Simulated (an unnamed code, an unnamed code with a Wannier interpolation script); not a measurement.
Related calculations, starting from SiC (Moissanite).

The structure is hexagonal, space group P6_3mc (No. 186). The conventional cell has a = 3.076 Å, b = 3.076 Å, c = 5.048 Å, α = 90.00°, β = 90.00°, γ = 120.00°. Nearest to Si lie 4 C at 1.88 to 1.90 Å. C has 4 Si at 1.88 to 1.90 Å nearest. Farther neighbours are not listed.

```yaml
crystal:
  lattice:
    - [3.07600, 0.00000, 0.00000]
    - [-1.53800, 2.66389, 0.00000]
    - [0.00000, 0.00000, 5.04800]
  atoms:
    - { symbol: Si, position: [0.33333, 0.66667, 0.00457] }
    - { symbol: Si, position: [0.66667, 0.33333, 0.50457] }
    - { symbol: C, position: [0.33333, 0.66667, 0.38043] }
    - { symbol: C, position: [0.66667, 0.33333, 0.88043] }
```

Geometry: measured cell, hydrostatic strain, ions relaxed with LDA. The runs that relaxed it are not among those shown. PAW set soft_2, made with PBE.

Wannier-interpolated G0W0 bands on LDA under hydrostatic strain (9×9×4 mesh, 190 empty bands, screening to 160 eV); levels count from the valence top. The strain is equal on all axes where it is called hydrostatic, and the count of bands follows a fixed energy. Program: unnamed code.

| run | strain (%) | LDA gap (eV) | G0W0 gap (eV) |
| --- | --- | --- | --- |
| -2 % | -2 | 2.054 | 3.011 |
| +0 % | 0 | 2.166 | 3.096 |
| +1 % | 1 | 2.219 | 3.133 |
| +2 % | 2 | 2.270 | 3.168 |

Fit the last column against the strain by a straight line and predict the withheld run, -1 % (strain = -1). How good is the prediction?

Least squares: the means are x = 0.25 and y = 3.102 eV; Σ(x − x̄)(y − ȳ) = 0.345 and Σ(x − x̄)² = 8.75, so the slope is 0.03943.

G0W0: 3.092 +0.0394 x eV, with an r.m.s. residual of 0.003 eV. It predicts 3.053 eV; the run gave 3.054 eV, a miss of +0.001 eV, 1 % of the range of the series. The prediction is good.

The slopes are +54 (LDA) and +39 (G0W0) meV per % of length; a third of that, times 100, is the volume deformation potential of the gap, 1.3 eV in G0W0.

Limits: not at the basis limit.

Wall times in the study that this comes from, which may hold more runs than are used here (unnamed code, LDA, SiC, 4 atoms, k-mesh 9×9×4, cutoff 420 eV), all on 1 × NVIDIA GB200 (shared by up to 2 runs) with 16 threads of Arm Neoverse V2, shared host:

| run | empty bands | screening cutoff | frequencies | runs | wall time |
| --- | --- | --- | --- | --- | --- |
| SCF and bands | – | – | – | 5 | 1.2 to 2 s each |
| SCF and Wannier overlaps (not converged) | – | – | – | 4 | 56 to 57 s each |
| SCF and Wannier overlaps | – | – | – | 5 | 4.5 to 13 s each |
| G0W0 | 190 | 160 eV | contour deformation | 1 | 20 s |
| SCF and Wannier overlaps (ended with an error) | – | – | – | 4 | 1.6 to 4.3 s each |
| G0W0 | 195 | 160 eV | contour deformation | 1 | 22 s |
| G0W0 | 184 | 160 eV | contour deformation | 1 | 35 s |
| G0W0 | 201 | 160 eV | contour deformation | 1 | 30 s |
| G0W0 | 178 | 160 eV | contour deformation | 1 | 18 s |

[Paths, hosts, dates, memory and timing lines, banners, echoed tables and standing remarks are left out of the program output.]

[Logs are printed without paths, hosts, clocks, repeated set-up lines and the standing remarks that a program may print on its own settings, such as how far it seeks lower states.]

[Runs of the session that timed out or met a known fault of the program may be left out.]

[Hosts, paths, dates, database ids (printed as entryN), source tags and the programs' standing remarks are cut or masked in the printed files.]
